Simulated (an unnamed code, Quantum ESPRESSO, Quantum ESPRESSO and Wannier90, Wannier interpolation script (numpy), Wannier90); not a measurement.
# Cr: spin Hall conductivity from Wannier functions

Wanted: a Wannier model of Cr with spin–orbit coupling and its spin Hall conductivity.

Program: Quantum ESPRESSO and Wannier90. Level of theory: PBE, plane waves, spinors with spin–orbit coupling; Wannier interpolation. Results are calculated unless marked as measured.

Report form: the programs' logs are mostly left out.

## (1) The starting structure

Symmetry: Im-3m, No. 229, cubic system. Conventional cell: a = 2.969 Å, b = 2.969 Å, c = 2.969 Å, α = 90.00°, β = 90.00°, γ = 90.00°. Cr has 8 Cr at 2.57 Å nearest.

As a file:

```cif
data_structure
_symmetry_space_group_name_H-M 'Im-3m'
_symmetry_Int_Tables_number 229
_cell_length_a 2.9689
_cell_length_b 2.9689
_cell_length_c 2.9689
_cell_angle_alpha 90.000
_cell_angle_beta 90.000
_cell_angle_gamma 90.000
_cell_volume 26.17
loop_
_atom_site_label
_atom_site_type_symbol
_atom_site_symmetry_multiplicity
_atom_site_Wyckoff_symbol
_atom_site_fract_x
_atom_site_fract_y
_atom_site_fract_z
_atom_site_occupancy
Cr1 Cr 2 a 0.00000 0.00000 0.00000 1
```

The cell is taken from the Materials Project. 

## (2) Self-consistent run

Without spin–orbit coupling the anomalous Hall conductivity of a collinear magnet vanishes, so the run uses two-component states. It also sets the energy scale for the windows of the Wannier step. With the coupling on, the direction of the moments lowers the symmetry and decides which components may be finite.

Starting order: parallel moments, majority spin along (0.00, 0.00, 1.00).

Contents of scf.in:

```
&control
  calculation = 'scf', prefix = 'w', outdir = './tmp', pseudo_dir = './pseudo'
/
&system
  ibrav = 0, nat = 2, ntyp = 1
  ecutwfc = 80
  occupations = 'smearing', smearing = 'fd', degauss = 0.003675
  nbnd = 55
  noncolin = .true., lspinorb = .true.
  starting_magnetization(1) = 0.268, angle1(1) = 0.0000, angle2(1) = 0.0000
/
&electrons
  conv_thr = 1e-09, mixing_beta = 0.4, mixing_mode = 'plain', electron_maxstep = 100
/
CELL_PARAMETERS angstrom
 2.96889936 0.00000000 0.00000000
 0.00000000 2.96889936 0.00000000
 0.00000000 0.00000000 2.96889936
ATOMIC_SPECIES
 Cr 1.0 Cr.upf
ATOMIC_POSITIONS crystal
 Cr 0.00000000 0.00000000 0.00000000
 Cr 0.50000000 0.50000000 0.50000000
K_POINTS automatic
 7 7 7 0 0 0
```

Run with:

```bash
$ OMP_NUM_THREADS=1 mpirun -n 2 pw.x -nk 2 -in scf.in > scf.out
```

The job ended after 1.7 min (2 MPI ranks of Arm Neoverse V1, shared host; 3.4 min of CPU time).

This step gave:

```
Fermi energy           : 17.04 eV
magnetization          : 0, 0, 0 μB
absolute magnetization : 0 μB
```

The spin moment in the sphere vanishes on all atoms.

The moments are lost.

## (3) Reference path

A path that lies mostly off the mesh serves as the test of the interpolation.

Contents of bands.in:

```
&control
  calculation = 'bands', prefix = 'w', outdir = './tmp', pseudo_dir = './pseudo', verbosity = 'low'
/
&system
  ibrav = 0, nat = 2, ntyp = 1
  ecutwfc = 80
  occupations = 'smearing', smearing = 'fd', degauss = 0.003675
  nbnd = 55
  noncolin = .true., lspinorb = .true.
  starting_magnetization(1) = 0.268, angle1(1) = 0.0000, angle2(1) = 0.0000
/
&electrons
  conv_thr = 1e-09, mixing_beta = 0.4, mixing_mode = 'plain', electron_maxstep = 100, diago_full_acc = .true.
/
CELL_PARAMETERS angstrom
 2.96889936 0.00000000 0.00000000
 0.00000000 2.96889936 0.00000000
 0.00000000 0.00000000 2.96889936
ATOMIC_SPECIES
 Cr 1.0 Cr.upf
ATOMIC_POSITIONS crystal
 Cr 0.00000000 0.00000000 0.00000000
 Cr 0.50000000 0.50000000 0.50000000
K_POINTS crystal_b
6
 0.00000000 0.00000000 0.00000000 10
 0.00000000 1.00000000 0.00000000 10
 0.50000000 0.50000000 0.00000000 10
 0.00000000 0.00000000 0.00000000 10
 0.50000000 0.50000000 0.50000000 10
 0.00000000 1.00000000 0.00000000 10
```

Run with:

```bash
$ OMP_NUM_THREADS=1 mpirun -n 2 pw.x -nk 2 -in bands.in > bands.out
```

Wall time 4.5 s (2 MPI ranks).

The program refused the input before any cycle.

## (4) States on the Wannier mesh

This interface needs every point of a uniform mesh, without symmetry, and many empty states for the outer window.

Contents of nscf.in:

```
&control
  calculation = 'nscf', prefix = 'w', outdir = './tmp', pseudo_dir = './pseudo', verbosity = 'low'
/
&system
  ibrav = 0, nat = 2, ntyp = 1
  ecutwfc = 80
  occupations = 'smearing', smearing = 'fd', degauss = 0.003675
  nbnd = 90
  noncolin = .true., lspinorb = .true.
  starting_magnetization(1) = 0.268, angle1(1) = 0.0000, angle2(1) = 0.0000
  nosym = .true., noinv = .true.
/
&electrons
  conv_thr = 1e-09, mixing_beta = 0.4, mixing_mode = 'plain', electron_maxstep = 100, diago_full_acc = .true.
/
CELL_PARAMETERS angstrom
 2.96889936 0.00000000 0.00000000
 0.00000000 2.96889936 0.00000000
 0.00000000 0.00000000 2.96889936
ATOMIC_SPECIES
 Cr 1.0 Cr.upf
ATOMIC_POSITIONS crystal
 Cr 0.00000000 0.00000000 0.00000000
 Cr 0.50000000 0.50000000 0.50000000
K_POINTS crystal
125
 0.0000000000 0.0000000000 0.0000000000 0.00800000
 0.0000000000 0.0000000000 0.2000000000 0.00800000
 0.0000000000 0.0000000000 0.4000000000 0.00800000
 ... (the rest of the uniform mesh)
```

Run with:

```bash
$ OMP_NUM_THREADS=1 mpirun -n 2 pw.x -nk 2 -in nscf.in > nscf.out
```

The job ended after 4.3 min (2 MPI ranks; 8.7 min of CPU time).

## (5) Overlaps, projections and spin matrices

Overlaps between neighbouring points give spreads and the position operator; the spin matrices serve the spin current.

Contents of pw2wan.in:

```
&inputpp
  outdir = './tmp', prefix = 'w', seedname = 'w'
  write_mmn = .true., write_amn = .true., write_spn = .true., spn_formatted = .true.
/
```

Run with:

```bash
$ OMP_NUM_THREADS=1 mpirun -n 2 pw2wannier90.x -in pw2wan.in > pw2wannier90.out
```

Run time: 68 s. Hardware: 2 MPI ranks.

## (6) Wannier90

The subspace is chosen for smoothness across the zone with the frozen states kept; with no localisation steps the functions are the projections of the trial orbitals on that subspace.

Contents of w.win:

```
num_wann = 36
num_bands = 74
exclude_bands = 1-16
dis_win_max = 64.58
dis_froz_max = 20.04
dis_num_iter = 100
dis_conv_tol = 1e-7
dis_mix_ratio = 0.8
num_iter = 0
conv_tol = 1e-6
conv_window = 4
num_print_cycles = 50
guiding_centres = true
spinors = true
spn_formatted = true
write_u_matrices = true
begin projections
f=0.000000,0.000000,0.000000:s;p;d
f=0.500000,0.500000,0.500000:s;p;d
end projections
begin unit_cell_cart
ang
 2.96889936 0.00000000 0.00000000
 0.00000000 2.96889936 0.00000000
 0.00000000 0.00000000 2.96889936
end unit_cell_cart
begin atoms_frac
Cr 0.00000000 0.00000000 0.00000000
Cr 0.50000000 0.50000000 0.50000000
end atoms_frac
mp_grid = 5 5 5
begin kpoints
 0.0000000000 0.0000000000 0.0000000000
 0.0000000000 0.0000000000 0.2000000000
 0.0000000000 0.0000000000 0.4000000000
 ... (the rest of the uniform mesh)
end kpoints
```

Run with:

```bash
$ OMP_NUM_THREADS=1 mpirun -n 2 wannier90.x w > wannier90.out
```

Read from the output:

```
gauge-invariant spread : 23.12 Å²
diagonal spread        : 2.11e-5 Å²
off-diagonal spread    : 17.80 Å²
total spread           : 40.93 Å²
```

## (7) Sums over the zone

Now the model is summed over the zone. Several meshes show the convergence; the finer ones use the symmetry of the state to skip equivalent points.

A script takes Wannier90's subspace and gauge as they are, with no iterations of its own, and reads the exact spin matrices. Pairs of states closer than 0.02 eV are damped in the spin and orbital sums (the key broadening serves the optics alone). Meshes are rounded to multiples of the Wannier mesh, and the results are averaged over the point group, which imposes its zeros and equalities. The key l_leaves_out drops the listed p shells from the orbital operator. Vectors are given as (σ_yz, σ_zx, σ_xy). The axis is that of the majority spin, which the programs print as a positive magnetization (up less down electrons); the magnetic moment of electrons points against their spin, so papers that count along it give the other sign.

Contents of berry.in:

```
seed = w
model = wannier90
reduce_mesh = true
fermi_energy = 17.04426
temperature = 200
threads = 2
electrons = 12
meshes = 25 25 25  55 55 55  85 85 85
outer_window = 9.31 64.58
frozen_window = 9.31 20.04
l_leaves_out = 2 5  # p shells of the metals
broadening = 0.2
```

Run with:

```bash
$ python berry.py berry.in
```

Run time: 73 s. Hardware: 2 threads; peak memory 0.59 GiB; 2.4 min of CPU time.

The model could not be held against a path, so its sums are not taken as properties.

This step gave:

```
least singular value of the projections : 0.1871
```

## (8) Spin Hall conductivity by postw90

postw90 gives one component by its own formula, as a check of size and sign.

Contents of w.win:

```
(the same file with)
berry = true
berry_task = shc
shc_method = qiao
berry_kmesh = 15 15 15
shc_alpha = 1
shc_beta = 2
shc_gamma = 3
kubo_adpt_smr = false
kubo_smr_fixed_en_width = 0.02
fermi_energy_min = 16.0443
fermi_energy_max = 18.0443
fermi_energy_step = 0.1
```

Run with:

```bash
$ OMP_NUM_THREADS=1 mpirun -n 2 postw90.x w > shc.out
```

T = 0 K, mesh [15, 15, 15]. Spin Hall conductivity, z:xy against shift of the Fermi energy, zero at the Fermi energy typed for the model:

```
shift of the Fermi energy (eV)  spin Hall conductivity, z:xy ((hbar/e) S/cm)
                        -1.000                                         -99.6
                        -0.900                                          88.4
                        -0.800                                          -257
                        -0.700                                          -193
                        -0.600                                          -153
                        -0.500                                          -272
                        -0.400                                          -186
                        -0.300                                          -168
                        -0.200                                          -163
                        -0.100                                          -167
                         0.000                                          -162
                         0.100                                          -106
                         0.200                                          -183
                         0.300                                          -178
                         0.400                                          -254
                         0.500                                         -44.5
                         0.600                                          -204
                         0.700                                         -69.7
                         0.800                                          -155
                         0.900                                          1605
                         1.000                                           149
```

The scan is centred on the Fermi energy typed for the model. At zero temperature and on this coarse mesh it is a rough check.

## (9) Outcome

| Quantity | Value |
| --- | --- |
| Hall conductivities | none obtained |

In words: No Hall value is taken from this chain: the model could not be checked on a path, as told above.

[Logs and program files are shortened in this print: banners, set-up blocks, solver, clock and traceback lines can be left out without a mark of their own.]

[Logs are printed without paths, hosts, clocks, repeated set-up lines and the standing remarks that a program may print on its own settings, such as how far it seeks lower states.]

[Hosts, paths, dates, database ids (printed as entryN), source tags and the programs' standing remarks are cut or masked in the printed files.]

[Where a cell is said to come from a database of computed structures, the database is the Materials Project.]

[Lattice constants of own cells that a recipe calls measured were typed without a cited source.]

[This study's Quantum ESPRESSO runs used version 7.5.]
